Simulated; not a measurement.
## MgO (Fm-3m): H_i (bond centre, by O), q = −1

One charge state (−1) of a hydrogen interstitial in MgO (Fm-3m), run in a cell of 54 host atoms with 1 H put in.

Main program and level: unnamed code; plane-wave PAW DFT, r2SCAN; relaxation and single points of a defect supercell at fixed charge in a uniform background.

### 1. The structure

The cell holds 55 atoms: 27 Mg, 27 O and 1 H. Its edges and angles: a = 8.919 Å, b = 8.919 Å, c = 8.919 Å, α = 60.0°, β = 60.0°, γ = 60.0°. It derives from MgO (space group Fm-3m). Nearest the centre at fractional (0.417, 0.583, 0.583): H55 at 0.00 Å, O28 at 1.05 Å, Mg35 at 1.05 Å, Mg51 at 2.35 Å, Mg47 at 2.35 Å, Mg29 at 2.35 Å, Mg33 at 2.35 Å, O12 at 2.35 Å. The cell carries charge −1.

Structure file:

```xyz
55
Lattice="0.0000 6.3066 6.3066 6.3066 0.0000 6.3066 6.3066 6.3066 0.0000" Properties=species:S:1:pos:R:3 pbc="T T T"
Mg    0.0000    0.0000    0.0000
O     2.1022    2.1022    2.1022
Mg    2.1022    2.1022    0.0000
O     4.2044    4.2044    2.1022
Mg    4.2044    4.2044    0.0000
O     6.3066    6.3066    2.1022
Mg    2.1022    0.0000    2.1022
O     4.2044    2.1022    4.2044
Mg    4.2044    2.1022    2.1022
O     6.3066    4.2044    4.2044
Mg    6.3066    4.2044    2.1022
O     8.4088    6.3066    4.2044
Mg    4.2044    0.0000    4.2044
O     6.3066    2.1022    6.3066
Mg    6.3066    2.1022    4.2044
O     8.4088    4.2044    6.3066
Mg    8.4088    4.2044    4.2044
O    10.5110    6.3066    6.3066
Mg    0.0000    2.1022    2.1022
O     2.1022    4.2044    4.2044
Mg    2.1022    4.2044    2.1022
O     4.2044    6.3066    4.2044
Mg    4.2044    6.3066    2.1022
O     6.3066    8.4088    4.2044
Mg    2.1022    2.1022    4.2044
O     4.2044    4.2044    6.3066
Mg    4.2044    4.2044    4.2044
O     6.3066    6.3066    6.3066
Mg    6.3066    6.3066    4.2044
O     8.4088    8.4088    6.3066
Mg    4.2044    2.1022    6.3066
O     6.3066    4.2044    8.4088
Mg    6.3066    4.2044    6.3066
O     8.4088    6.3066    8.4088
Mg    8.4088    6.3066    6.3066
O    10.5110    8.4088    8.4088
Mg    0.0000    4.2044    4.2044
O     2.1022    6.3066    6.3066
Mg    2.1022    6.3066    4.2044
O     4.2044    8.4088    6.3066
Mg    4.2044    8.4088    4.2044
O     6.3066   10.5110    6.3066
Mg    2.1022    4.2044    6.3066
O     4.2044    6.3066    8.4088
Mg    4.2044    6.3066    6.3066
O     6.3066    8.4088    8.4088
Mg    6.3066    8.4088    6.3066
O     8.4088   10.5110    8.4088
Mg    4.2044    4.2044    8.4088
O     6.3066    6.3066   10.5110
Mg    6.3066    6.3066    8.4088
O     8.4088    8.4088   10.5110
Mg    8.4088    8.4088    8.4088
O    10.5110   10.5110   10.5110
H     7.3577    6.3066    6.3066
```

Known beforehand: the electronic dielectric constant, 3.23, and the static one, 10.09, from a response run on this crystal (DFPT, PBEsol) at that run's own cell.

The cell's shortest repeat is 8.9 Å.

### 2. Relaxation, r2SCAN

Random displacements of about 0.05 Å break the site symmetry at the start, so that the relaxation can reach a distorted minimum if there is one. Forces are taken at one point at (¼, ¼, ¼). The cell holds 1 electron more than the neutral one, with a uniform background that keeps it neutral on the whole.

qm1.relax/input.yaml reads:

```yaml
crystal:
  lattice:
    - [0.0, 2.10219755, 2.10219755]
    - [2.10219755, 0.0, 2.10219755]
    - [2.10219755, 2.10219755, 0.0]
  atoms:
    - { symbol: Mg, position: [0.0, 0.0, 0.0] }
    - { symbol: O, position: [0.5, 0.5, 0.5] }
  supercell: [3, 3, 3]
  defects:
    - { interstitial: { symbol: H, position: [0.416667, 0.583333, 0.583333] } }
total_charge: -1
basis:
  ecutwfc: 500
  xc_grid: 2
hamiltonian:
  xc: r2scan
kpoints:
  mp_grid: { grid: [1, 1, 1], shift: [0.25, 0.25, 0.25] }
scf:
  occupations: { method: fixed }
  max_iter: 60
output:
  forces: true
  charged_corrections: { epsilon: 3.23, static_epsilon: 10.09 }
relax:
  f_tol: 0.02
  max_steps: 80
  random_displacement: { amplitude: 0.05, seed: 1611 }
checkpoint:
  write: "../qm1.relax.run"
  compress: false
  write_wavefunctions: true
  write_every: 100000
```

Launch:

```sh
$ dft run input.yaml --threads 4 --pin off --max-ram 7536MiB --backend cpu --events-out ev --progress --plain --runs-dir out
```

Numbers of over 12 decimals in the logs are rounded to 6 here.

What it wrote:

```text
[... repeated set-up lines and file paths are left out, and long positions are rounded to six places ...]
Engine: dft, x86_64-unknown-linux-gnu
Pseudopotentials: kind: paw
Pseudopotential: Mg, paw, valence charge 10, recommended cutoff 500 eV (meta_gga), Mg.paw
Pseudopotential: O, paw, valence charge 6, recommended cutoff 500 eV (meta_gga), O.paw
Pseudopotential: H, paw, valence charge 1, recommended cutoff 500 eV (meta_gga), H.paw
Functional definition: r2SCAN
  parameter k0 = 0.174
  parameter k1 = 0.065
  parameter a1 = 4.9479
  exchange = r2scan_x(k0 = k0, k1 = k1, a1 = a1)
  correlation = r2scan_c
Crystal: 55 atoms, lattice volume = 501.666 Å³
Basis set: ecut = 500 eV, 12675 PW (Γ), exchange–correlation on 144×144×144 points (8 copies of the dense FFT grid, shifted against one another)
Bands: 272, of which v1, the nominal top of the filled ones, is band 217 counted from 1 (216 counted from 0)
Symmetry: 1 space group operations
k-points: 1
Non-local potential: Mg, projectors of the file, l = 0: 3, l = 1: 2, l = 2: 1
Non-local potential: O, projectors of the file, l = 0: 2, l = 1: 2, l = 2: 1
Non-local potential: H, projectors of the file, l = 0: 2, l = 1: 1
PAW form: soft (Blöchl's): semilocal exchange-correlation on the pseudo side does not see the compensation charge
PAW frozen core: Mg, regenerated for the run's functional (the file was generated under x = pbe(κ = 0.804, μ = 0.219515), c = pbe(β = 0.066725))
PAW frozen core: O, regenerated for the run's functional (the file was generated under x = pbe(κ = 0.804, μ = 0.219515), c = pbe(β = 0.066725))
PAW one-centre angular grid: Mg, 302 points (default); XC on 224 Gauss nodes
PAW one-centre angular grid: O, 302 points (default); XC on 160 Gauss nodes
PAW one-centre angular grid: H, 302 points (default); XC on 160 Gauss nodes
Initial density: superposition of atomic densities (neutral atoms scaled as one to the charged cell's electrons: chi_scale 0, normalization atom), corrected by the library's trained network
Initial wavefunctions: pseudopotential atomic-orbital guess
Functional: x = r2scan, c = r2scan; τ floored in thin density (d = 2e-4 eV/Å³)
SCF iter   1: F=—  HF=-67441.702323 eV  |F-HF|=—  |Δ(HF+E_count)|=         —  Δρ=1.09e-2  dr2=7.38e-1  dr2_τ=2.05e0  ethr=1.77e-3  ⟨swp⟩=5.0  Hψ=809  notcnv=0  defer=53
preconditioner: auto → Resta (q_TF=auto, 2.663 Å⁻¹)  ε∞=3.0  [insulator: Δε(μ)=1.571 eV  Ē_g=17.425 eV  n_scr=168 (ndim 8)  ℏωp=24.4 eV  f_vac=0.000  ε∞_Penn≈3.0]
SCF iter   2: F=—  HF=-67443.929932 eV  |F-HF|=—  |Δ(HF+E_count)|=    2.23e0  Δρ=6.61e-3  dr2=2.00e-1  dr2_τ=2.40e-2  ethr=1.70e-4  ⟨swp⟩=3.0  Hψ=491  notcnv=0  defer=53
SCF iter   3: F=—  HF=-67443.906209 eV  |F-HF|=—  |Δ(HF+E_count)|=   2.37e-2  Δρ=3.17e-3  dr2=3.94e-2  dr2_τ=3.20e-3  ethr=4.61e-5  ⟨swp⟩=3.0  Hψ=339  notcnv=0  defer=53
SCF iter   4: F=—  HF=-67443.903450 eV  |F-HF|=—  |Δ(HF+E_count)|=   2.76e-3  Δρ=6.43e-4  dr2=1.71e-3  dr2_τ=2.47e-4  ethr=9.08e-6  ⟨swp⟩=3.0  Hψ=446  notcnv=0  defer=53
SCF iter   5: F=—  HF=-67443.904456 eV  |F-HF|=—  |Δ(HF+E_count)|=   1.01e-3  Δρ=2.21e-4  dr2=1.69e-4  dr2_τ=2.54e-5  ethr=3.93e-7  ⟨swp⟩=2.0  Hψ=383  notcnv=0  defer=53
SCF iter   6: F=—  HF=-67443.904484 eV  |F-HF|=—  |Δ(HF+E_count)|=   2.84e-5  Δρ=9.83e-5  dr2=3.65e-5  dr2_τ=5.52e-6  ethr=3.89e-8  ⟨swp⟩=2.0  Hψ=335  notcnv=0  defer=53
SCF iter   7: F=-67443.904488 eV  HF=-67443.904487 eV  |F-HF|=2.77e-7  |Δ(HF+E_count)|=   3.28e-6  Δρ=1.86e-5  dr2=1.49e-6  dr2_τ=1.02e-7  ethr=2.30e-9  ⟨swp⟩=5.0  Hψ=820  notcnv=0
SCF 1 converged in 7 iterations: F = -67443.904488 eV  dr2 = 1.49e-6
  greatest PAW one-centre occupation: 1.002 electrons in one spin orbital (limit 2), on the Mg atom at site 34 (counted from 0), in its partial waves of l = 1
relax step   1: F+E_penalty+E_count = -67443.90448771 eV  Δ(F+E_penalty+E_count) = +0.000e0 eV  max|allowed force component| = 2.531e1 eV/Å  Δτ_max = 0.0000 Å  (7 SCF iters, dr2 threshold 1.00e-5 eV, accepted)
[... the SCF cycles and remarks between the steps are left out from here to the last step ...]
relax step   2: F+E_penalty+E_count = -67447.68086436 eV  Δ(F+E_penalty+E_count) = -3.776e0 eV  max|allowed force component| = 1.458e1 eV/Å  Δτ_max = 0.1029 Å  (6 SCF iters, dr2 threshold 1.00e-4 eV, accepted)
relax step   3: F+E_penalty+E_count = -67450.60179905 eV  Δ(F+E_penalty+E_count) = -2.921e0 eV  max|allowed force component| = 3.777e0 eV/Å  Δτ_max = 0.1591 Å  (7 SCF iters, dr2 threshold 1.00e-4 eV, accepted)
relax step   4: F+E_penalty+E_count = -67451.43414239 eV  Δ(F+E_penalty+E_count) = -8.323e-1 eV  max|allowed force component| = 1.887e0 eV/Å  Δτ_max = 0.1956 Å  (6 SCF iters, dr2 threshold 1.00e-4 eV, accepted)
relax step   5: F+E_penalty+E_count = -67452.13541213 eV  Δ(F+E_penalty+E_count) = -7.013e-1 eV  max|allowed force component| = 2.877e0 eV/Å  Δτ_max = 0.2000 Å  (7 SCF iters, dr2 threshold 1.00e-4 eV, accepted)
relax step   6: F+E_penalty+E_count = -67452.81234729 eV  Δ(F+E_penalty+E_count) = -6.769e-1 eV  max|allowed force component| = 2.051e0 eV/Å  Δτ_max = 0.1974 Å  (6 SCF iters, dr2 threshold 1.00e-4 eV, accepted)
relax step   7: F+E_penalty+E_count = -67453.34429668 eV  Δ(F+E_penalty+E_count) = -5.319e-1 eV  max|allowed force component| = 1.001e0 eV/Å  Δτ_max = 0.1954 Å  (5 SCF iters, dr2 threshold 1.00e-4 eV, accepted)
relax step   8: F+E_penalty+E_count = -67453.74102888 eV  Δ(F+E_penalty+E_count) = -3.967e-1 eV  max|allowed force component| = 1.016e0 eV/Å  Δτ_max = 0.2000 Å  (6 SCF iters, dr2 threshold 1.00e-4 eV, accepted)
relax step   9: F+E_penalty+E_count = -67454.06647891 eV  Δ(F+E_penalty+E_count) = -3.255e-1 eV  max|allowed force component| = 7.188e-1 eV/Å  Δτ_max = 0.1926 Å  (5 SCF iters, dr2 threshold 1.00e-4 eV, accepted)
relax step  10: F+E_penalty+E_count = -67454.37806373 eV  Δ(F+E_penalty+E_count) = -3.116e-1 eV  max|allowed force component| = 5.861e-1 eV/Å  Δτ_max = 0.2000 Å  (6 SCF iters, dr2 threshold 1.00e-4 eV, accepted)
relax step  11: F+E_penalty+E_count = -67454.63658489 eV  Δ(F+E_penalty+E_count) = -2.585e-1 eV  max|allowed force component| = 3.066e-1 eV/Å  Δτ_max = 0.2000 Å  (6 SCF iters, dr2 threshold 1.00e-4 eV, accepted)
relax step  12: F+E_penalty+E_count = -67454.71033699 eV  Δ(F+E_penalty+E_count) = -7.375e-2 eV  max|allowed force component| = 4.061e-2 eV/Å  Δτ_max = 0.1369 Å  (6 SCF iters, dr2 threshold 2.57e-5 eV, accepted)
relax step  13: F+E_penalty+E_count = -67454.71007577 eV  Δ(F+E_penalty+E_count) = +2.612e-4 eV  max|allowed force component| = 6.409e-2 eV/Å  Δτ_max = 0.0095 Å  (6 SCF iters, rejected (line search))
SCF iter   1: F=—  HF=-67454.709989 eV  |F-HF|=—  |Δ(HF+E_count)|=         —  Δρ=2.65e-4  dr2=2.32e-4  dr2_τ=1.57e-3  ethr=4.72e-7  ⟨swp⟩=4.0  Hψ=474  notcnv=0  defer=53
SCF iter   2: F=—  HF=-67454.710004 eV  |F-HF|=—  |Δ(HF+E_count)|=   1.53e-5  Δρ=1.48e-4  dr2=7.36e-5  dr2_τ=2.19e-6  ethr=5.35e-8  ⟨swp⟩=2.0  Hψ=392  notcnv=0  defer=48
SCF iter   3: F=—  HF=-67454.710583 eV  |F-HF|=—  |Δ(HF+E_count)|=   5.79e-4  Δρ=3.88e-5  dr2=4.93e-6  dr2_τ=1.04e-6  ethr=1.70e-8  ⟨swp⟩=2.0  Hψ=428  notcnv=0  defer=47
SCF iter   4: F=—  HF=-67454.710582 eV  |F-HF|=—  |Δ(HF+E_count)|=   4.84e-7  Δρ=1.17e-5  dr2=3.26e-7  dr2_τ=4.31e-8  ethr=1.14e-9  ⟨swp⟩=2.0  Hψ=327  notcnv=0  defer=47
SCF iter   5: F=-67454.710583 eV  HF=-67454.710583 eV  |F-HF|=1.69e-8  |Δ(HF+E_count)|=   2.28e-7  Δρ=4.05e-6  dr2=4.67e-8  dr2_τ=4.69e-9  ethr=2.30e-11  ⟨swp⟩=4.0  Hψ=792  notcnv=0
SCF 14 converged in 5 iterations: F = -67454.710583 eV  dr2 = 4.67e-8
relax step  14: F+E_penalty+E_count = -67454.71058266 eV  Δ(F+E_penalty+E_count) = -2.457e-4 eV  max|allowed force component| = 1.380e-2 eV/Å  Δτ_max = 0.0032 Å  (5 SCF iters, accepted)
NSCF: frozen V_eff on 1 k-points
the band table was solved once a step of the walk had ended and its energy, with any forces and stress, was formed, with the checks that follow a solve (1098 applications of the Hamiltonian). They found nothing against the state; [...]
iter 1 solved again at ethr=1.08e-11 eV; its pass at ethr=3.10e-3 eV (dr2=4.68e-8 eV) is discarded
SCF iter   1: F=—  HF=-67454.710583 eV  |F-HF|=—  |Δ(HF+E_count)|=         —  Δρ=4.05e-6  dr2=4.67e-8  dr2_τ=4.69e-9  ethr=1.08e-11  ⟨swp⟩=1.0  Hψ=755  notcnv=0
SCF iter   2: F=-67454.710583 eV  HF=-67454.710583 eV  |F-HF|=9.75e-9  |Δ(HF+E_count)|=   1.61e-8  Δρ=2.21e-6  dr2=1.43e-8  dr2_τ=1.38e-9  ethr=1.08e-11  ⟨swp⟩=3.0  Hψ=594  notcnv=0
SCF 15 converged in 2 iterations: F = -67454.710583 eV  dr2 = 1.43e-8
NSCF: frozen V_eff on 1 k-points
the band table was solved once a step of the walk had ended and its energy, with any forces and stress, was formed, with the checks that follow a solve (792 applications of the Hamiltonian). They found nothing against the state; [...]
SCF converged after 2 iterations
Free energy (F): -67454.710583 eV
Harris-Foulkes:  -67454.710583 eV  (|F-HF|=9.75e-9)
Internal energy: -67454.710583 eV  (E = F + TS)
E sigma→0 (E₀):  -67454.710583 eV
Fermi energy:    10.604866 eV
--- Per-component energies (eV) ---
  E_band       = -8372.809879
  E_kinetic    = 6977.400372
  E_local      = -43264.925312  (includes V_loc(G=0)·N_el)
  E_nonlocal   = 3854.187099
  E_hartree    = 15001.214934
  E_xc         = -2811.525609
  E_vxc        = -4056.545954  (∫ρ·V_xc dr)
  E_paw        = -12313.088633  (= ΣΔE_a)
  E_vpaw       = -2146.827199  (= ΣTr[D̂ρ^β])
  E_aug_tail   = 0.027684  (compensation charges beyond the density's cutoff)
  E_vtau       = 261.443398  (kinetic-family band-sum trace: ∫τ·v_τ [+ j·A + Jᵃ·Aᵃ] dr)
  E_ewald      = -34896.431092
  E_core_change = -1.570025  (= ΣΔE_core)
  E_smearing   = -0.000000  (= −TS)
  E_closure    = 0.000000  (closes the sum)
  E_deformation_potential = -18.514474  (in the stress; not in F)
  Σ components = -67454.710583   (vs F -67454.710583, Δ=0.00e0)
--- Forces (eV/Å), atoms counted from 1 ---
  atom   1  Mg     0.00245888    -0.00033613    -0.00052355
  atom   2  O     -0.00079709     0.00205055     0.00445498
  [... 9 atoms left out ...]
  atom  12  O     -0.00696821    -0.00104946     0.00927602
  [... 3 atoms left out ...]
  atom  16  O     -0.00964410     0.01278653    -0.00324302
  [... 11 atoms left out ...]
  atom  28  O      0.01389355    -0.00258722    -0.00223803
  atom  29  Mg    -0.00356355     0.00712494     0.00035130
  [... 3 atoms left out ...]
  atom  33  Mg    -0.00489512    -0.00005157     0.00676838
  atom  34  O      0.00204642    -0.00100279    -0.00270586
  atom  35  Mg    -0.00058864     0.00250855     0.00084793
  [... 11 atoms left out ...]
  atom  47  Mg    -0.00154326    -0.00173458    -0.00345714
  [... 3 atoms left out ...]
  atom  51  Mg    -0.00136400    -0.00313716    -0.00172409
  [... 3 atoms left out ...]
  atom  55  H      0.00679990     0.00516396     0.00712820
  max |Σ_I F_I| component: 1.97e-2 eV/Å
--- Charged-cell corrections in eV (Makov–Payne, q = -1.000 e, ε = 10.090) ---
  F (periodic)     = -67454.710583  (uncorrected; the corrections below are reported, never added to it)
  E_corr1          = +0.259377  (monopole, q²α_M/2εL)
  F Makov-Payne    = -67454.451205  (F + E_corr1; no measured alignment; for a localised charge, not one spread in a band: unchecked)
  no potential alignment in this run, which stands beside a crystal: run the host's input off dft write-host-input, and read the two finished runs by dft place-levels (neither reads a slab, a wire or a sheet, whose cell leaves a vacuum)
--- Band table (eV) ---
  k-point 0: bands = ["-67.3255", "-67.3229", "-67.3217", "-67.3211", [... 264 left out ...] "21.5635", "21.6088", "21.6097", "21.7538"]
--- Relaxed structure (14 steps of the walk, 13 accepted, 0 SCFs on fresh bases) ---
  F+E_penalty+E_count = -67454.71058266 eV   max|allowed force component| = 1.380e-2 eV/Å
  atoms:
    - { symbol: Mg, position: [0.003766, -0.000696, -0.000325] }
    - { symbol: O, position: [0.169869, 0.165994, 0.166384] }
    [... 9 atoms left out ...]
    - { symbol: O, position: [0.158114, 0.488324, 0.866501] }
    [... 3 atoms left out ...]
    - { symbol: O, position: [0.158091, 0.866174, 0.488680] }
    [... 11 atoms left out ...]
    - { symbol: O, position: [0.536004, 0.488296, 0.488675] }
    - { symbol: Mg, position: [0.333508, 0.341279, 0.664100] }
    [... 3 atoms left out ...]
    - { symbol: Mg, position: [0.333499, 0.663755, 0.341641] }
    - { symbol: O, position: [0.502930, 0.833089, 0.499849] }
    - { symbol: Mg, position: [0.333812, 0.663961, 0.664297] }
    [... 11 atoms left out ...]
    - { symbol: Mg, position: [0.672227, 0.332637, 0.664759] }
    [... 3 atoms left out ...]
    - { symbol: Mg, position: [0.672228, 0.664380, 0.333013] }
    [... 3 atoms left out ...]
    - { symbol: H, position: [0.253456, 0.583572, 0.583935] }
```

It took 63 s on 4 threads of Intel Xeon 6975P-C (Granite Rapids), shared host; peak memory 1.6 GiB.

Step by step:

```csv
step,energy less that of the first step (eV),largest force component (eV/Å)
1,0.0000,25.3071
2,-3.7764,14.5785
3,-6.6973,3.7770
4,-7.5297,1.8869
5,-8.2309,2.8773
6,-8.9079,2.0514
7,-9.4398,1.0014
8,-9.8365,1.0164
9,-10.1620,0.7188
10,-10.4736,0.5861
11,-10.7321,0.3066
12,-10.8058,0.0406
13,-10.8056,0.0641
14,-10.8061,0.0138
```

Relaxation step 13 was tried and not accepted.

The atoms that moved most (Å, from the sites as typed, ahead of the random displacement, the mean shift of all atoms taken out):

```csv
atom,dx,dy,dz,length
H55,0.007,-1.025,-1.025,1.449
O28,-0.144,0.156,0.156,0.264
O16,0.137,-0.125,0.156,0.242
O12,0.137,0.156,-0.125,0.242
O10,-0.137,-0.119,-0.119,0.217
Mg17,-0.034,0.054,0.055,0.084
Mg29,0.035,-0.014,0.054,0.066
Mg33,0.035,0.054,-0.014,0.066
```

The largest force component ends at 0.0138 eV/Å, within the tolerance of 0.02 eV/Å. The energy fell by 10.81 eV, counted from the randomly displaced start.

Neighbours of H55 at the end:

```csv
atom,distance (Å)
Mg35,1.756
Mg29,1.764
Mg33,1.764
Mg17,1.765
O28,2.058
O12,2.058
O16,2.058
O10,2.071
```

(Continued in part 2 of 2.)

[Logs are printed without paths, hosts, clocks, repeated set-up lines and the standing remarks that a program may print on its own settings, such as how far it seeks lower states.]

[Hosts, paths, dates, database ids (printed as entryN), source tags and the programs' standing remarks are cut or masked in the printed files.]

[A defect's name tells the site on which it was built; relaxed atoms can leave that site.]

[For some hosts the program warned that the k-mesh of the response run may be too coarse for force constants and the static dielectric constant; such warnings are not shown here.]
